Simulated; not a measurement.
# MgO (P6_3mc): from the cell to its phonons

Wanted: vibrations and spectra of MgO (P6_3mc); the cell is already relaxed. After the zone centre comes a 3×3×2 q mesh on a 9×9×6 k mesh.

Calculated with an electronic-structure code; DFT PBEsol, scalar-relativistic, plane waves, PAW; PAW set soft_1.

Most raw output is cut from this account.

**1. Set-up**

It takes space group P6_3mc (No. 186, hexagonal). Conventional cell: a = 3.303 Å, b = 3.303 Å, c = 5.020 Å, α = 90.00°, β = 90.00°, γ = 120.00°. Nearest to Mg lie 4 O at 1.98 to 1.99 Å. Nearest to O lie 4 Mg at 1.98 to 1.99 Å. Farther neighbours and most contacts between anions are not listed.

**2. Modes at Γ**

The cell comes from relaxations at this level that are not shown. The zone centre comes first: it holds the modes that light can see, as far as symmetry allows. The response to a homogeneous field gives the Born charges and the dielectric tensor.

Contents of input.yaml:

```yaml
crystal:
  lattice:
    - [3.3032685815, 0.0, 0.0]
    - [-1.6516342908, 2.8607145071, 0.0]
    - [0.0, 0.0, 5.0201178045]
  atoms:
    - { symbol: Mg, position: [0.3333333333, 0.6666666667, 0.0037098154] }
    - { symbol: Mg, position: [0.6666666667, 0.3333333333, 0.5037098154] }
    - { symbol: O, position: [0.3333333333, 0.6666666667, 0.4008901846] }
    - { symbol: O, position: [0.6666666667, 0.3333333333, 0.9008901846] }
kpoints:
  mp_grid: { grid: [9, 9, 6] }
hamiltonian:
  xc: pbesol
  pseudopotentials: { kind: paw, paw: { folder: soft_1 }, xc_functional: pbe }
scf:
  occupations: { method: fixed }
output:
  eigenvalues: true
phonons:
  method: dfpt
  dielectric: true
  rigid_motions: translations
```

Command:

```sh
dft run input.yaml --threads 4 --pin off --max-ram 16384MiB --backend cpu --events-out ev --progress --plain --runs-dir out
```

The job ended after 42 s (4 threads of Arm Neoverse V1, shared host; peak memory 0.88 GiB).

This step gave:

```yaml
gap_on_the_k_mesh: 3.360 eV
volume_per_atom: 11.86 Å³
sum_rule_residual_before_enforcement: 7.84e-5 eV/Å²
miss_of_the_charge_sum_rule: 0.001582 e
estimated_error_of_the_dielectric_tensor: 0.007094
estimated_error_of_the_born_charges: 0.01105 e
point_group: 6mm
highest_optical_mode_at_the_zone_centre_no_lo_to_term: 519.8 cm⁻¹
lowest_optical_zone_centre_mode: 190.8 cm⁻¹
mean_high_frequency_dielectric_constant: 3.062
largest_born_charge_third_of_the_trace: 1.833 e
mean_static_dielectric_constant: 6.174
top_of_the_zone_centre_spectrum_with_the_field: 706.9 cm⁻¹
```

Without the LO-TO term. Patterns of degenerate modes are one choice out of their space. Modes at Γ, with each element's share of the kinetic energy:

| mode | frequency (cm⁻¹) | symmetry | Mg % | O % |
| --- | --- | --- | --- | --- |
| 1 | 0.0 | acoustic | 60 | 40 |
| 2 | 0.0 | acoustic | 60 | 40 |
| 3 | 0.0 | acoustic | 60 | 40 |
| 4 | 190.8 | E2 | 64 | 36 |
| 5 | 190.8 | E2 | 64 | 36 |
| 6 | 430.0 | B1 | 100 | 0 |
| 7 | 431.2 | A1 | 40 | 60 |
| 8 | 516.9 | E2 | 36 | 64 |
| 9 | 516.9 | E2 | 36 | 64 |
| 10 | 517.1 | B1 | 0 | 100 |
| 11 | 519.8 | E1 | 40 | 60 |
| 12 | 519.8 | E1 | 40 | 60 |

Displacements in mode 5 (190.8 cm⁻¹), the largest set to 1:
```
Mg1  0.00 -1.00  0.00
Mg2  0.00  1.00  0.00
O3   0.00  0.93  0.00
O4   0.00 -0.93  0.00
```

Displacements in mode 8 (516.9 cm⁻¹), the largest set to 1:
```
Mg1  0.18 -0.61  0.00
Mg2 -0.18  0.61  0.00
O3   0.30 -1.00  0.00
O4  -0.30  1.00  0.00
```

Optical modes at the zone centre, without and with the macroscopic field of the longitudinal modes; each column is sorted by frequency, so a row need not hold one and the same mode. Modes with and without the field, by row:

| rank among optical modes | no field (cm⁻¹) | q along (1, 0, 0) (cm⁻¹) | q along (0, 0, 1) (cm⁻¹) |
| --- | --- | --- | --- |
| 1 | 190.8 | 190.8 | 190.8 |
| 2 | 190.8 | 190.8 | 190.8 |
| 3 | 430 | 430 | 430 |
| 4 | 431.2 | 431.2 | 516.9 |
| 5 | 516.9 | 516.9 | 516.9 |
| 6 | 516.9 | 516.9 | 517.1 |
| 7 | 517.1 | 517.1 | 519.8 |
| 8 | 519.8 | 519.8 | 519.8 |
| 9 | 519.8 | 706.9 | 659.2 |

Born charge (rows field, columns displacement) (e), principal values of the symmetric part by kind of site:

| atom | atoms with these values | low | middle | high | mean |
| --- | --- | --- | --- | --- | --- |
| Mg1 | 2 | 1.80 | 1.80 | 1.90 | 1.83 |
| O3 | 2 | -1.90 | -1.80 | -1.80 | -1.83 |

In full for O3:

```
-1.80  0.00  0.00
 0.00 -1.80  0.00
 0.00  0.00 -1.90
```

High-frequency dielectric tensor:

```
3.03 0.00 0.00
0.00 3.03 0.00
0.00 0.00 3.14
```

Static dielectric tensor (ions relaxed, fixed cell):

```
5.60 0.00 0.00
0.00 5.60 0.00
0.00 0.00 7.33
```

Transverse modes. Infrared lines, with heights relative to the strongest:

| position (cm⁻¹) | lines merged | relative intensity |
| --- | --- | --- |
| 191 | 1 | 0.0 |
| 430 | 1 | 0.0 |
| 431 | 1 | 56 |
| 517 | 2 | 0.0 |
| 520 | 1 | 100 |

Before it was imposed, the acoustic sum rule was missed by 7.8e-5 eV/Å² and the charge sum rule by 0.0016 e. Small misses are needed for a sound result but don't prove that mesh and cutoff are converged. The lowest optical mode is real, 191 cm⁻¹.

**3. Phonons on a q mesh**

Stability and thermal properties need the whole zone. Linear response on a 3×3×2 q mesh gives force constants as far as a supercell of that size would, and the tensors from the zone-centre run are typed in so that the long-range dipole term is interpolated apart.

input.yaml, the sections that differ from step 2:

```yaml
phonons:
  method: dfpt
  qmesh: [3, 3, 2]
  temperatures: { t_max: 1000, t_step: 50 }
  qpath:
    path:
      - [[0.0, 0.0, 0.0], [0.5, 0.0, 0.0], [0.33333333, 0.33333333, 0.0], [0.0, 0.0, 0.0], [0.0, 0.0, 0.5], [0.5, 0.0, 0.5], [0.33333333, 0.33333333, 0.5], [0.0, 0.0, 0.5]]
      - [[0.5, 0.0, 0.5], [0.5, 0.0, 0.0]]
      - [[0.33333333, 0.33333333, 0.5], [0.33333333, 0.33333333, 0.0]]
    npoints: 10
  non_analytic_term:
    high_frequency_dielectric_tensor: [[3.0254, 0.0, 0.0], [0.0, 3.0254, 0.0], [0.0, 0.0, 3.1358]]
    born_effective_charges:
      - { species: Mg, tensor: [[1.7972, 0.0, 0.0], [0.0, 1.7972, 0.0], [0.0, 0.0, 1.9044]] }
      - { species: Mg, tensor: [[1.7972, 0.0, 0.0], [0.0, 1.7972, 0.0], [0.0, 0.0, 1.9044]] }
      - { species: O, tensor: [[-1.7972, 0.0, 0.0], [0.0, -1.7972, 0.0], [0.0, 0.0, -1.9044]] }
      - { species: O, tensor: [[-1.7972, 0.0, 0.0], [0.0, -1.7972, 0.0], [0.0, 0.0, -1.9044]] }
    source: "zone-centre run at this cell"
# crystal, kpoints, hamiltonian, scf, output: as in step 2
```

Run time: 2.9 min. Hardware: 4 threads; peak memory 0.87 GiB; 12 min of CPU time.

Numbers from this step:

```yaml
sum_rule_residual_before_enforcement: 7.98e-5 eV/Å²
lowest_frequency_on_the_path: 0 cm⁻¹
highest_frequency_on_the_path_or_at_a_solved_wavevector: 706.9 cm⁻¹
lowest_mode_on_the_q_mesh_acoustic_modes_at_gamma_apart: 125.3 cm⁻¹
```

Frequencies (cm⁻¹) solved at each irreducible wavevector; negative means imaginary. Frequencies by wavevector, by row:

| q in reciprocal lattice units | star | mode 1 | mode 2 | mode 3 | mode 4 | mode 10 | mode 11 | mode 12 |
| --- | --- | --- | --- | --- | --- | --- | --- | --- |
| 0 0 0 | 1 | 0 | 0 | 0 | 190.8 | 517.1 | 519.8 | 519.8 |
| 0 0 -0.5 | 1 | 137 | 137 | 137 | 137 | 518.1 | 617.3 | 617.3 |
| 0 0.3333 0 | 6 | 125.3 | 180.3 | 255.4 | 294.4 | 522.9 | 529.2 | 632.6 |
| 0 0.3333 -0.5 | 6 | 177.1 | 177.1 | 204.7 | 204.7 | 518 | 592.4 | 592.4 |
| 0.3333 0.3333 0 | 2 | 260.4 | 280.9 | 280.9 | 365 | 515.1 | 530.1 | 547.7 |
| 0.3333 0.3333 -0.5 | 2 | 142.8 | 142.8 | 331.3 | 331.3 | 513.5 | 539.2 | 539.2 |

Interpolated from a 3×3×2 q mesh, with the LO-TO term (at Γ the limit along the path; where Γ stands inside the path, tables give the limit on arrival). The phonon branches at the labelled points (cm⁻¹):

| point | branch 1 | branch 2 | branch 3 | branch 4 | branch 9 | branch 10 | branch 11 | branch 12 |
| --- | --- | --- | --- | --- | --- | --- | --- | --- |
| Γ | 0 | 0 | 0 | 191 | 517 | 517 | 520 | 707 |
| halfway | 103 | 137 | 229 | 231 | 516 | 522 | 531 | 664 |
| M | 144 | 234 | 283 | 328 | 508 | 524 | 546 | 558 |
| halfway | 202 | 247 | 310 | 332 | 518 | 521 | 538 | 551 |
| K | 260 | 281 | 281 | 365 | 515 | 515 | 530 | 548 |
| halfway | 144 | 157 | 244 | 264 | 521 | 524 | 529 | 648 |
| Γ | 0 | 0 | 0 | 191 | 517 | 517 | 520 | 707 |
| halfway | 75 | 75 | 128 | 177 | 519 | 519 | 564 | 649 |
| A | 137 | 137 | 137 | 137 | 518 | 518 | 617 | 617 |
| halfway | 182 | 182 | 184 | 184 | 518 | 518 | 612 | 612 |
| L | 172 | 172 | 224 | 224 | 517 | 517 | 541 | 541 |
| halfway | 154 | 154 | 278 | 278 | 522 | 522 | 538 | 538 |
| H | 143 | 143 | 331 | 331 | 514 | 514 | 539 | 539 |
| halfway | 173 | 173 | 217 | 217 | 521 | 521 | 603 | 603 |
| A | 137 | 137 | 137 | 137 | 518 | 518 | 617 | 617 |
| jump to L | 172 | 172 | 224 | 224 | 517 | 517 | 541 | 541 |
| halfway | 171 | 188 | 251 | 267 | 511 | 522 | 545 | 550 |
| M | 144 | 234 | 283 | 328 | 508 | 524 | 546 | 558 |
| jump to H | 143 | 143 | 331 | 331 | 514 | 514 | 539 | 539 |
| halfway | 205 | 205 | 284 | 369 | 515 | 515 | 533 | 545 |
| K | 260 | 281 | 281 | 365 | 515 | 515 | 530 | 548 |

Tetrahedra on a 21×21×12 mesh, mean over bins of 10 cm-1. Interpolated from a 3×3×2 q mesh. The phonon density of states by wavenumber; read off at these points:

| wavenumber (cm⁻¹) | phonon density of states (1/cm⁻¹/cell) |
| --- | --- |
| 5 | 1.0e-5 |
| 25 | 2.9e-4 |
| 45 | 9.7e-4 |
| 65 | 0.00218 |
| 85 | 0.00383 |
| 95 | 0.00483 |
| 115 | 0.00771 |
| 135 | 0.0127 |
| 155 | 0.0256 |
| 175 | 0.0217 |
| 195 | 0.0226 |
| 215 | 0.0222 |
| 235 | 0.0212 |
| 255 | 0.0195 |
| 265 | 0.0195 |
| 285 | 0.0176 |
| 305 | 0.0156 |
| 325 | 0.0143 |
| 345 | 0.0122 |
| 365 | 0.0115 |
| 385 | 0.0123 |
| 405 | 0.0160 |
| 425 | 0.0145 |
| 445 | 0.0192 |
| 455 | 0.0217 |
| 475 | 0.0410 |
| 485 | 0.0447 |
| 495 | 0.0281 |
| 515 | 0.107 |
| 525 | 0.112 |
| 535 | 0.0462 |
| 555 | 0.0183 |
| 575 | 0.0123 |
| 595 | 0.0102 |
| 615 | 0.0086 |
| 625 | 0.00787 |
| 645 | 0.00622 |
| 665 | 0.00424 |
| 685 | 0.00207 |
| 705 | 9.0e-5 |

The partial phonon density of states has structure finer than the step of the table below, so its rows give means over 25 cm⁻¹, whole bins alone (the curve runs from -10 to 736 cm⁻¹). Peaks (cm⁻¹: height): Mg 158.9: 0.0170, 482.7: 0.0137, 520.2: 0.0425; O 482.7: 0.0286, 520.2: 0.0879.

Phonopy on the run's constants, 19x19x11 mesh, Gaussian sigma 5.3 cm-1. Interpolated from a 3×3×2 q mesh. The partial phonon density of states by wavenumber; means over each step; values in 1/cm⁻¹/cell:

| wavenumber (cm⁻¹) | Mg | O |
| --- | --- | --- |
| 25 | 2.3e-4 | 1.5e-4 |
| 50 | 8.1e-4 | 5.3e-4 |
| 75 | 0.00175 | 0.00112 |
| 100 | 0.00356 | 0.00224 |
| 125 | 0.00661 | 0.00401 |
| 150 | 0.0141 | 0.00825 |
| 175 | 0.0139 | 0.00789 |
| 200 | 0.0146 | 0.00790 |
| 225 | 0.0143 | 0.00733 |
| 250 | 0.0130 | 0.00637 |
| 275 | 0.0129 | 0.00595 |
| 300 | 0.0111 | 0.00479 |
| 325 | 0.00993 | 0.00401 |
| 350 | 0.00816 | 0.00370 |
| 375 | 0.00837 | 0.00363 |
| 400 | 0.0121 | 0.00327 |
| 425 | 0.0124 | 0.00319 |
| 450 | 0.0123 | 0.00978 |
| 475 | 0.0131 | 0.0250 |
| 500 | 0.0117 | 0.0248 |
| 525 | 0.0270 | 0.0612 |
| 550 | 0.00469 | 0.0182 |
| 575 | 0.00349 | 0.00904 |
| 600 | 0.00330 | 0.00661 |
| 625 | 0.00285 | 0.00500 |
| 650 | 0.00219 | 0.00356 |
| 675 | 0.00123 | 0.00193 |
| 700 | 3.0e-4 | 4.6e-4 |

Symmetry leaves 6 wavevectors to solve. The lowest mode among them, the acoustic zeros apart, lies at q = (0, 0.333, 0) and is real, 125 cm⁻¹.

**4. The same by displaced supercells**

Finite displacements in a 2×2×2 supercell give force constants from forces alone. They are exact at the wavevectors that the supercell holds, where they check the linear-response result.

Changes to input.yaml since step 3:

```diff
@@ -11,3 +11,3 @@
 kpoints:
-  mp_grid: { grid: [9, 9, 6] }
+  mp_grid: { grid: [10, 10, 6] }
 hamiltonian:
@@ -20,4 +20,4 @@
 phonons:
-  method: dfpt
-  qmesh: [3, 3, 2]
+  method: fd
+  supercell: [2, 2, 2]
   temperatures: { t_max: 1000, t_step: 50 }
```

It took 2.6 min on 4 threads; peak memory 2 GiB.

Numbers from this step:

| Property | Result |
| --- | --- |
| atoms in the supercell | 32 |
| sum-rule residual before enforcement | 0.001589 eV/Å² |

Interpolated from a 2×2×2 supercell, rough between the solved points, with the LO-TO term (at Γ the limit along the path; where Γ stands inside the path, tables give the limit on arrival). The phonon branches at the labelled points (cm⁻¹):

| point | branch 1 | branch 2 | branch 3 | branch 4 | branch 9 | branch 10 | branch 11 | branch 12 |
| --- | --- | --- | --- | --- | --- | --- | --- | --- |
| Γ | 0 | 0 | 0 | 191 | 517 | 517 | 520 | 707 |
| halfway | 101 | 144 | 232 | 236 | 516 | 521 | 526 | 662 |
| M | 144 | 234 | 273 | 328 | 512 | 524 | 542 | 558 |
| halfway | 200 | 246 | 303 | 333 | 517 | 519 | 537 | 547 |
| K | 253 | 279 | 279 | 369 | 507 | 507 | 538 | 543 |
| halfway | 140 | 164 | 250 | 272 | 520 | 523 | 524 | 645 |
| Γ | 0 | 0 | 0 | 191 | 517 | 517 | 520 | 707 |
| halfway | 75 | 75 | 128 | 177 | 519 | 519 | 564 | 649 |
| A | 137 | 137 | 137 | 137 | 518 | 518 | 617 | 617 |
| halfway | 178 | 178 | 184 | 184 | 518 | 518 | 610 | 610 |
| L | 167 | 167 | 222 | 222 | 518 | 518 | 538 | 538 |
| halfway | 154 | 154 | 280 | 280 | 519 | 519 | 533 | 533 |
| H | 147 | 147 | 337 | 337 | 506 | 506 | 534 | 534 |
| halfway | 169 | 169 | 218 | 218 | 521 | 521 | 600 | 600 |
| A | 137 | 137 | 137 | 137 | 518 | 518 | 617 | 617 |
| jump to L | 167 | 167 | 222 | 222 | 518 | 518 | 538 | 538 |
| halfway | 171 | 184 | 250 | 260 | 514 | 522 | 541 | 548 |
| M | 144 | 234 | 273 | 328 | 512 | 524 | 542 | 558 |
| jump to H | 147 | 147 | 337 | 337 | 506 | 506 | 534 | 534 |
| halfway | 206 | 206 | 281 | 377 | 508 | 508 | 536 | 539 |
| K | 253 | 279 | 279 | 369 | 507 | 507 | 538 | 543 |

Tetrahedra on a 22×22×12 mesh, mean over bins of 10 cm-1. Interpolated from a 2×2×2 supercell, rough between the solved points. Phonon density of states against wavenumber; read off at these points:

wavenumber (cm⁻¹), phonon density of states (1/cm⁻¹/cell) and a bar:
```
        5      0.000 
       25      0.000 
       55      0.002 
       75      0.003 #
      105      0.006 ##
      125      0.010 ##
      145      0.021 #####
      155      0.027 #######
      175      0.021 #####
      195      0.021 #####
      225      0.022 #####
      245      0.020 #####
      275      0.019 #####
      295      0.016 ####
      315      0.013 ###
      345      0.012 ###
      365      0.012 ###
      395      0.016 ####
      415      0.016 ####
      435      0.016 ####
      465      0.031 ########
      485      0.050 ############
      515      0.122 ##############################
      535      0.046 ###########
      565      0.013 ###
      585      0.011 ###
      605      0.009 ##
      635      0.007 ##
      655      0.005 #
      685      0.002 
      705      0.000
```

At Γ the two methods differ by at most 0.0 cm⁻¹.

**5. Results**

| Quantity | Value |
| --- | --- |
| space group (within 0.01 Å) | P6_3mc |
| volume per atom | 11.9 Å³ |
| gap on the k-mesh | 3.36 eV |
| highest optical mode at the zone centre (no LO-TO term) | 520 cm⁻¹ |
| top of the zone-centre spectrum with the field | 707 cm⁻¹ |
| lowest optical zone-centre mode | 191 cm⁻¹ |
| mean high-frequency dielectric constant | 3.06 |
| mean static dielectric constant | 6.17 |
| largest Born charge (third of the trace) | 1.83 e |
| lowest mode on the q mesh (acoustic modes at Γ apart) | 125 cm⁻¹ |
| highest frequency on the path or at a solved wavevector | 707 cm⁻¹ |
| imaginary modes on the 3×3×2 q mesh | none |

In words: The structure is a minimum as far as tested: no mode is imaginary at the 6 irreducible wavevectors of the 3×3×2 mesh, and the softest away from the acoustic zeros lies at 125 cm⁻¹. Without the field, the optical modes at Γ span 191 to 520 cm⁻¹. With the macroscopic field of the longitudinal modes the top of the zone-centre spectrum lies at 707 cm⁻¹, against 520 cm⁻¹ without it. Lattice motion raises the mean dielectric constant from 3.062 to 6.174. The strongest infrared line is at 520 cm⁻¹. Finite displacements and linear response differ by 0.0 cm⁻¹ in the highest zone-centre mode. The program warns that the interpolation holds no quadrupole term, so branches close to Γ can be off in this crystal. The PAW files were made for PBE and serve the other functionals too. These are harmonic frequencies at zero temperature: anharmonic shifts, linewidths and thermal expansion are left out.

[Logs are printed without paths, hosts, clocks, repeated set-up lines and the standing remarks that a program may print on its own settings, such as how far it seeks lower states.]

[Hosts, paths, dates, database ids (printed as entryN), source tags and the programs' standing remarks are cut or masked in the printed files.]
